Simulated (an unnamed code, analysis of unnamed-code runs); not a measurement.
# Charge state −1 of V_Si-V_Si in Si (Fd-3m), part 2 of 3

How does the lattice of Si (Fd-3m) respond to V_Si-V_Si at charge −1, and which states lie at the filling edge? The model is a cell of 64 host atoms with 2 Si taken out.

unnamed code; plane-wave PAW DFT, r2SCAN; relaxation and single points of a defect supercell at fixed charge in a uniform background.

So far: Set-up; Geometry, r2SCAN.

## 3. Single point on the relaxed structure

Level of this step: plane-wave PAW DFT, r2SCAN; single point of a charged defect supercell on the structure relaxed with r2SCAN (unnamed code).

The relaxed structure is kept and the sampling changed to a 2×2×2 shifted mesh. This run also reports how far each state near the gap is spread, and the spin density at the nuclei.

The sampling is now a 2×2×2 shifted mesh.

qm1_M1.point/input.yaml

```yaml
crystal:
  checkpoint: "../qm1_M1.relax_smeared.run"
  host: checkpoint
total_charge: -1
basis:
  ecutwfc: 500
  xc_grid: 2
hamiltonian:
  xc: r2scan
kpoints:
  mp_grid: { grid: [2, 2, 2], shift: [0.5, 0.5, 0.5] }
magnetization:
  spin_polarized: true
  initial_magnetization: 1
  spin_locking: { lock_magnetization: hard }
scf:
  occupations: { method: fermi_dirac, width: 0.01 }
  max_iter: 60
output:
  forces: true
  eigenvalues: true
  charged_corrections:
    epsilon: 13.23
    static_epsilon: 13.23
    defect_position: [0.4375, 0.4375, 0.5625]
  eigenstates: { localisation: true }
  populations: true
  efg: {}
  band_densities: [{ bands: [v1, v1] }, { bands: [c1, c1] }]
  write_density: true
  write_potential: true
  volumetric_format: npy
  elf: true
checkpoint:
  read: "../qm1_M1.relax_smeared.run"
  write: "../qm1_M1.point.run"
  compress: false
  write_wavefunctions: false
  write_every: 100000
```

On the command line:

```console
$ dft run input.yaml --threads 4 --pin off --max-ram 8478MiB --backend cpu --events-out ev --progress --plain --runs-dir out
```

Numbers of over 12 decimals in the logs are rounded to 6 here.

The log of the run:

```text
[...]
crystal.checkpoint: the structure is that of <dir>, a `relax` run, at its step 5: its result, under r2scan at a charge of -1 e; 62 atoms read, 0 with a starting moment; crystal.structure_sha256 for this input is
[...]
Crystal: 62 atoms, lattice volume = 1290.932 Å³
Basis set: ecut = 500 eV, 32795 PW (Γ), exchange–correlation on 160×160×160 points (8 copies of the dense FFT grid, shifted against one another)
Bands: 187, of which v1, the nominal top of the filled ones, is band 125 counted from 1 (124 counted from 0)
Symmetry: 1 space group operations
[...]
k-points: 4 of 8 (time reversal used)
[...]
Stability of the state it starts from, as read at its close in the collinear treatment: not read, because the mixer in use, unlike msr1, does not test its closes by its own steps (another_mixer); its run was given moments
Starting moments: Σ|m| = 1 μB on 62 of 62 sites; this step starts from the density that it was given
[...]
SCF iter   1: F=—  HF=-39609.992501 eV  |F-HF|=—  |Δ(HF+E_count)|=         —  Δρ=1.48e-3 (↑1.31e-3 ↓1.48e-3)  dr2=2.03e-1  dr2_τ=2.78e-4  dr2_m=1.23e-3  M=1.000 μB ∫|m|=1.235 μB  β_m=1.20  ethr=8.36e-5  ⟨swp⟩=6.4  Hψ=10994  notcnv=0
[...]
spin=Collinear: Resta preconditioning applied to the charge; magnetization (m = ρ↑ − ρ↓) channel mixes plain (no charge-response kernel on spin).
SCF iter   2: F=—  HF=-39609.983701 eV  |F-HF|=—  |Δ(HF+E_count)|=   8.80e-3  Δρ=1.03e-3 (↑9.45e-4 ↓1.03e-3)  dr2=8.42e-2  dr2_τ=4.95e-5  dr2_m=2.26e-4  M=1.000 μB ∫|m|=1.187 μB  β_m=1.20  ethr=8.15e-5  ⟨swp⟩=2.8  Hψ=2224  notcnv=0  κ⁻¹=1.0e0(r=1)
[...]
SCF iter  30: F=-39609.980965 eV  HF=-39609.980965 eV  |F-HF|=2.66e-9  |Δ(HF+E_count)|=  9.68e-10  Δρ=1.73e-7 (↑1.73e-7 ↓1.73e-7)  dr2=3.08e-9  dr2_τ=2.20e-12  dr2_m=1.72e-10  M=1.000 μB ∫|m|=1.478 μB  ethr=3.66e-12  ⟨swp⟩=8.0  Hψ=7382  notcnv=0
SCF 1 converged in 30 iterations: F = -39609.980965 eV  dr2 = 3.08e-9
[...]
this state was not tested for a lower state beside it, because the mixer in use, unlike msr1, does not test its closes by its own steps (another_mixer; see scf.mixing.algorithm and scf.lower_state_search)
SCF converged after 30 iterations
Magnetization: 1.0000 μB (125.0000 up, 124.0000 down)
Absolute magnetization: 1.4828 μB (∫|ρ↑−ρ↓|, with the PAW one-centre terms)
[...]
Per-site moments (μB) at R_I (Å): [(-7.674381703357942e-5, 0.970459), (-0.00151702, 0.971725), (0.00238795, 0.971822), [... 59 left out ...]
Free energy (F): -39609.980965 eV
[...]
Internal energy: -39609.978538 eV  (E = F + TS)
E sigma→0 (E₀):  -39609.979751 eV
Entropy (-TS):   -0.002426 eV (-0.039 meV/atom)
Fermi energy:    6.055919 (↑ 6.017678, ↓ 6.094159) eV
[...]
--- Forces (eV/Å), atoms counted from 1 ---
  atom   1  Si     0.03145103     0.03153943    -0.03526298
  atom   2  Si     0.00405966     0.02723297    -0.03682808
  [... 9 atoms left out ...]
  atom  12  Si     0.19994235     0.09797760     0.13355991
  [... 9 atoms left out ...]
  atom  22  Si     0.12696429    -0.05398441     0.21289898
  [... 3 atoms left out ...]
  atom  26  Si     0.12601403    -0.19399790    -0.17238275
  atom  27  Si    -0.02733949     0.02994353    -0.05055643
  atom  28  Si    -0.02393315     0.03397666     0.12034864
  [... 8 atoms left out ...]
  atom  37  Si    -0.11127443     0.19693765     0.16719873
  [... 3 atoms left out ...]
  atom  41  Si    -0.11552770     0.06969934    -0.21633904
  [... 1 atom left out ...]
  atom  43  Si     0.02830100    -0.04324308    -0.11716947
  atom  44  Si     0.01500569    -0.02555998     0.05640693
  [... 14 atoms left out ...]
  atom  59  Si    -0.17775411    -0.07321030    -0.12130093
  [... 3 atoms left out ...]
  max |Σ_I F_I| component: 4.53e-3 eV/Å
--- PAW observables at the nuclei: V_zz in 10²¹ V/m², potentials from the cell's mean, atoms counted from 1 ---
  [... 22 lines on atoms farther from the defect left out ...]
  atom  12  Si V_zz =    +2.862162   η = 0.1560   by run symmetry: allowed
            electrostatic potential = -1357.475346 V   contact ρ = 12792.478551 e/Å³   contact ρ_s (e/Å³): all electrons +0.360379, valence +0.344242
  [... 18 lines on atoms farther from the defect left out ...]
  atom  22  Si V_zz =    +3.348364   η = 0.1708   by run symmetry: allowed
[...]
atom  26  Si V_zz =    +3.913615   η = 0.1261   by run symmetry: allowed
[...]
atom  27  Si V_zz =    +1.007711   η = 0.1705   by run symmetry: allowed
[...]
atom  28  Si V_zz =    +1.194903   η = 0.0360   by run symmetry: allowed
[...]
atom  37  Si V_zz =    +3.832683   η = 0.1289   by run symmetry: allowed
[...]
atom  41  Si V_zz =    +3.336686   η = 0.1703   by run symmetry: allowed
[...]
atom  43  Si V_zz =    +1.151831   η = 0.0437   by run symmetry: allowed
[...]
atom  44  Si V_zz =    +1.060761   η = 0.1837   by run symmetry: allowed
[...]
atom  59  Si V_zz =    +3.137743   η = 0.1537   by run symmetry: allowed
[...]
--- Charged-cell corrections in eV (Makov–Payne, q = -1.000 e, ε = 13.230) ---
[...]
E_corr1          = +0.141807  (monopole, q²α_M/2εL)
[...]
--- Band table (eV; the first three rows and the last of 8) ---
[...]
[... further k-points left out ...]
--- Löwdin populations: 62 sites ---
  site symbol       q [e]    m [muB]
     0     Si      3.9686    -0.0002
     1     Si      3.9678    -0.0038
  [... 9 atoms left out ...]
    11     Si      4.0616     0.0322
  [... 9 atoms left out ...]
    21     Si      4.0405     0.2083
  [... 3 atoms left out ...]
    25     Si      4.0268     0.2020
    26     Si      3.9624     0.0068
    27     Si      3.9622    -0.0029
  [... 8 atoms left out ...]
    36     Si      4.0281     0.2151
  [... 3 atoms left out ...]
    40     Si      4.0437    -0.0994
  [... 1 atom left out ...]
    42     Si      3.9625     0.0065
    43     Si      3.9619     0.0089
  [... 14 atoms left out ...]
    58     Si      4.0480     0.1977
  [... 3 atoms left out ...]
  spilling = 0.010341 (of n_electrons = 249.000000)
--- Band densities, each state counted as filled ---
  window                                       electrons  max residual (eV)  cut levels
  bands: [v1, v1]                    1.000000 + 1.000000             4.8e-4           0
  bands: [c1, c1]                    1.000000 + 1.000000             4.5e-4           0
```

Wall time 13 min (4 threads of Arm Neoverse V1, shared host); peak memory 6.4 GiB; 50 min of CPU time.

Under r2SCAN at a 2×2×2 shifted mesh the largest force component on this structure is 0.22 eV/Å, so it isn't at rest in these settings.

States next to the filling edge at the first k-point, on the run's own zero (eigenstates.tsv). The participation number counts the atoms that a state is spread over, of 62; bands count from 0.

| spin | band | energy (eV) | occupation | participation | largest share on | share |
| --- | --- | --- | --- | --- | --- | --- |
| down | 118 | 4.885 | 1.00 | 42.5 | Si41 | 0.06 |
| down | 119 | 4.888 | 1.00 | 55.1 | Si10 | 0.03 |
| down | 120 | 5.055 | 1.00 | 25.5 | Si22 | 0.10 |
| down | 121 | 5.275 | 1.00 | 52.1 | Si12 | 0.03 |
| down | 122 | 5.366 | 1.00 | 58.5 | Si12 | 0.03 |
| down | 123 | 5.862 | 1.00 | 10.4 | Si12 | 0.26 |
| down | 124 | 6.143 | 0.01 | 16.9 | Si59 | 0.15 |
| down | 125 | 6.213 | 0.00 | 17.3 | Si26 | 0.16 |
| down | 126 | 6.859 | 0.00 | 19.5 | Si37 | 0.12 |
| down | 127 | 6.932 | 0.00 | 59.0 | Si37 | 0.03 |
| down | 128 | 6.974 | 0.00 | 57.0 | Si39 | 0.02 |
| up | 120 | 4.962 | 1.00 | 33.8 | Si26 | 0.09 |
| up | 121 | 5.250 | 1.00 | 51.8 | Si12 | 0.03 |
| up | 122 | 5.344 | 1.00 | 56.9 | Si59 | 0.04 |
| up | 123 | 5.686 | 1.00 | 9.9 | Si59 | 0.27 |
| up | 124 | 5.923 | 1.00 | 16.9 | Si22 | 0.14 |
| up | 125 | 6.000 | 0.86 | 15.7 | Si12 | 0.15 |
| up | 126 | 6.627 | 0.00 | 14.6 | Si41 | 0.16 |
| up | 127 | 6.915 | 0.00 | 59.6 | Si62 | 0.02 |
| up | 128 | 6.959 | 0.00 | 56.6 | Si55 | 0.02 |
| up | 129 | 6.969 | 0.00 | 59.2 | Si55 | 0.02 |
| up | 130 | 7.372 | 0.00 | 60.8 | Si31 | 0.02 |

Löwdin populations of the atoms near the centre, and their excess over far atoms of the same element, which can also hold differences between inequivalent host sites (the log counts sites from 0):

| atom | distance from the centre (Å) | electrons | excess |
| --- | --- | --- | --- |
| Si41 | 2.88 | 4.044 | 0.074 |
| Si59 | 2.88 | 4.048 | 0.078 |
| Si22 | 2.89 | 4.040 | 0.071 |
| Si12 | 2.89 | 4.062 | 0.092 |
| Si37 | 2.91 | 4.028 | 0.058 |
| Si26 | 2.92 | 4.027 | 0.057 |
| Si44 | 3.95 | 3.962 | -0.008 |
| Si27 | 3.95 | 3.962 | -0.007 |

The largest moments in the atoms' spheres: Si37 0.08, Si22 0.08, Si59 0.07, Si26 0.07, Si41 -0.03, Si12 0.01 μB.

Isotropic hyperfine couplings from the contact spin densities (Fermi contact term with core polarisation, no dipolar part), the largest:

| atom | isotope | distance from the centre (Å) | contact spin density (e/Å³) | A (MHz) |
| --- | --- | --- | --- | --- |
| Si37 | 29Si | 2.91 | 1.71 | -224.6 |
| Si59 | 29Si | 2.88 | 1.57 | -206.9 |
| Si22 | 29Si | 2.89 | 1.55 | -203.8 |
| Si26 | 29Si | 2.92 | 1.33 | -175.3 |
| Si41 | 29Si | 2.88 | -0.552 | 72.6 |
| Si12 | 29Si | 2.89 | 0.360 | -47.5 |
| Si16 | 29Si | 6.76 | 0.313 | -41.2 |
| Si9 | 29Si | 6.77 | 0.233 | -30.7 |
| Si23 | 29Si | 6.77 | 0.174 | -22.9 |
| Si62 | 29Si | 6.76 | 0.166 | -21.9 |

Spin density in the ac plane at fractional y = 0.437, through the centre.

Values in e/Å³, 13 rows by 16 columns, each cell a mean:
```
 0.006  0.001  0.000  0.001  0.000  0.000  0.000  0.000  0.000  0.000  0.000 -0.001  0.000  0.000  0.001  0.004
 0.000  0.000  0.003  0.001 -0.001  0.000  0.000  0.000  0.000  0.000  0.000  0.000  0.000  0.001  0.001  0.001
 0.000  0.002  0.001  0.001  0.015  0.014  0.003  0.000  0.000  0.000  0.000  0.000  0.000  0.000  0.000  0.000
 0.000  0.000  0.000  0.015  0.049  0.036  0.007 -0.001 -0.001  0.000  0.000  0.000  0.000  0.000  0.000  0.000
 0.000  0.000  0.000  0.007  0.019  0.012  0.003  0.000  0.000  0.001  0.000  0.000  0.000  0.000  0.000  0.000
 0.000  0.000  0.000 -0.001  0.000  0.000  0.000  0.000  0.000  0.002  0.001  0.000  0.000  0.000  0.000  0.000
 0.000  0.000  0.000  0.000 -0.001  0.000  0.000  0.000  0.006  0.017  0.012  0.002  0.000  0.000  0.000  0.000
 0.000  0.000  0.000  0.000  0.000  0.001  0.001  0.003  0.022  0.055  0.032  0.003  0.000  0.000  0.000  0.000
 0.000  0.000  0.000  0.000  0.000  0.000  0.001  0.002  0.013  0.024  0.008 -0.001  0.001  0.001  0.000  0.000
 0.000  0.000  0.000  0.000  0.000  0.000  0.000  0.000  0.000  0.000 -0.001  0.003  0.002  0.000  0.000  0.000
 0.000  0.000  0.001  0.000  0.000  0.000  0.000  0.000  0.000  0.000  0.001  0.001 -0.001  0.003  0.005  0.001
 0.001  0.001  0.001  0.000  0.000  0.000  0.000  0.000  0.000  0.000  0.000  0.000  0.001  0.006  0.004  0.000
 0.006  0.003  0.000  0.000  0.000  0.000  0.000  0.000  0.000  0.000  0.000  0.000  0.000  0.001  0.000  0.002
```
Columns run along a (10.9 Å), rows up along c (10.9 Å).

ELF in the ac plane at fractional y = 0.437, through the centre. It is the smooth field of the valence electrons, not physical close to the nuclei.

Values, 13 rows by 16 columns, each cell a mean:
```
0.83 0.90 0.58 0.26 0.07 0.08 0.33 0.51 0.83 0.91 0.58 0.25 0.07 0.08 0.34 0.53
0.67 0.72 0.66 0.71 0.37 0.13 0.09 0.25 0.65 0.69 0.64 0.71 0.35 0.10 0.09 0.27
0.21 0.47 0.84 0.90 0.67 0.56 0.20 0.07 0.22 0.46 0.86 0.90 0.58 0.39 0.13 0.05
0.06 0.13 0.48 0.67 0.74 0.81 0.37 0.11 0.09 0.15 0.47 0.57 0.76 0.86 0.53 0.19
0.26 0.07 0.16 0.48 0.69 0.58 0.20 0.05 0.04 0.07 0.15 0.36 0.77 0.80 0.59 0.60
0.58 0.30 0.09 0.08 0.15 0.11 0.03 0.02 0.07 0.13 0.09 0.07 0.28 0.50 0.85 0.92
0.67 0.77 0.41 0.16 0.09 0.05 0.04 0.10 0.42 0.62 0.49 0.20 0.08 0.22 0.61 0.66
0.85 0.88 0.58 0.46 0.18 0.07 0.10 0.24 0.74 0.82 0.66 0.51 0.15 0.05 0.18 0.44
0.40 0.54 0.80 0.90 0.56 0.24 0.09 0.14 0.55 0.65 0.83 0.88 0.55 0.23 0.06 0.11
0.10 0.30 0.72 0.75 0.60 0.65 0.30 0.09 0.14 0.34 0.72 0.75 0.64 0.66 0.31 0.09
0.10 0.06 0.23 0.48 0.86 0.91 0.58 0.34 0.10 0.06 0.24 0.50 0.86 0.90 0.59 0.36
0.47 0.17 0.07 0.18 0.55 0.62 0.72 0.82 0.49 0.16 0.07 0.17 0.54 0.62 0.72 0.82
0.59 0.53 0.20 0.06 0.15 0.41 0.82 0.84 0.59 0.53 0.21 0.06 0.15 0.41 0.82 0.85
```
Columns run along a (10.9 Å), rows up along c (10.9 Å).

Electrostatic potential energy in the ac plane at fractional y = 0.437, through the centre. With pseudopotentials it is smooth inside the atoms' cores, unlike the true potential.

Ten even steps from '_' (-21 eV) to '@' (11 eV), each cell a mean:
```
..==**##%%%%%%@@@@@@@@@@%%##==..::++####%%%%@@@@@@@@@@@@##++::
******++++**##%%@@@@@@@@@@%%##******++==++##%%@@@@@@@@@@%%##**
%%##++..__--##%%@@@@@@@@@@@@%%%%%%**::__..++%%%%@@@@@@@@@@@@%%
%%##++::..==**####%%@@@@@@@@@@@@%%**--..::**##%%%%%%@@@@@@@@@@
@@%%##********==--++##@@@@@@@@@@@@%%********++==++##%%@@@@@@@@
@@@@@@%%%%##--____::**%%@@@@@@@@@@@@%%%%##**::__::**%%@@@@@@@@
@@@@@@@@%%##==..__--##%%@@@@@@@@@@@@@@@@%%**--..--**##%%%%%%@@
@@@@@@@@@@%%##****##%%@@@@@@@@@@@@@@@@@@%%%%********++==++##%%
@@@@@@@@@@@@@@%%%%@@@@@@@@@@@@@@@@@@@@@@@@@@%%%%##++..__::**%%
%%%%%%@@@@@@@@@@@@@@@@@@@@@@@@@@@@@@@@@@@@@@@@@@%%**::..--**##
==++##%%@@@@@@@@@@@@@@@@@@@@@@@@@@@@@@@@@@@@@@@@%%##********++
__::**%%@@@@@@@@@@@@@@@@@@@@@@@@@@@@@@@@@@@@@@@@@@@@%%%%##++..
..==**##%%%%%%@@@@@@@@@@@@@@@@@@@@@@%%##%%%%@@@@@@@@@@%%##++::
******++==**##%%@@@@@@@@@@@@@@@@%%##==--==##%%@@@@@@@@@@%%##**
%%##++..__--**%%@@@@@@@@@@@@@@@@%%++______++##%%@@@@@@@@@@@@%%
@@##++::::==**####%%@@@@@@@@@@@@%%**::__::++####%%%%@@@@@@@@@@
@@%%##********====**%%@@@@@@@@@@@@%%********++==++##%%@@@@@@@@
@@@@@@%%%%##==____--##%%@@@@@@@@@@@@%%%%##**::__::**%%%%@@@@@@
@@@@@@@@%%##++::::++####%%%%@@@@@@@@@@@@%%**--::--**####%%%%@@
@@@@@@@@@@%%##********==++**%%@@@@@@@@@@%%%%##******++==++##%%
@@@@@@@@@@@@@@%%%%**--____==##%%@@@@@@@@@@@@%%%%##++..__::**%%
##%%%%@@@@@@@@@@%%##==..::++####%%%%@@@@@@@@@@@@%%**::..--**##
==++##%%@@@@@@@@@@%%##******++==++**%%@@@@@@@@@@%%##********++
__::**%%@@@@@@@@@@@@%%%%%%**--__..++##%%@@@@@@@@@@@@%%%%##++..
```
Columns run along a (10.9 Å; values clipped at the 3rd and 97th percentile), rows up along c (10.9 Å).

[end of part 2 of 3]

[Logs are printed without paths, hosts, clocks, repeated set-up lines and the standing remarks that a program may print on its own settings, such as how far it seeks lower states.]

[Hosts, paths, dates, database ids (printed as entryN), source tags and the programs' standing remarks are cut or masked in the printed files.]

[A defect's name tells the site on which it was built; relaxed atoms can leave that site.]

[For some hosts the program warned that the k-mesh of the response run may be too coarse for force constants and the static dielectric constant; such warnings are not shown here.]
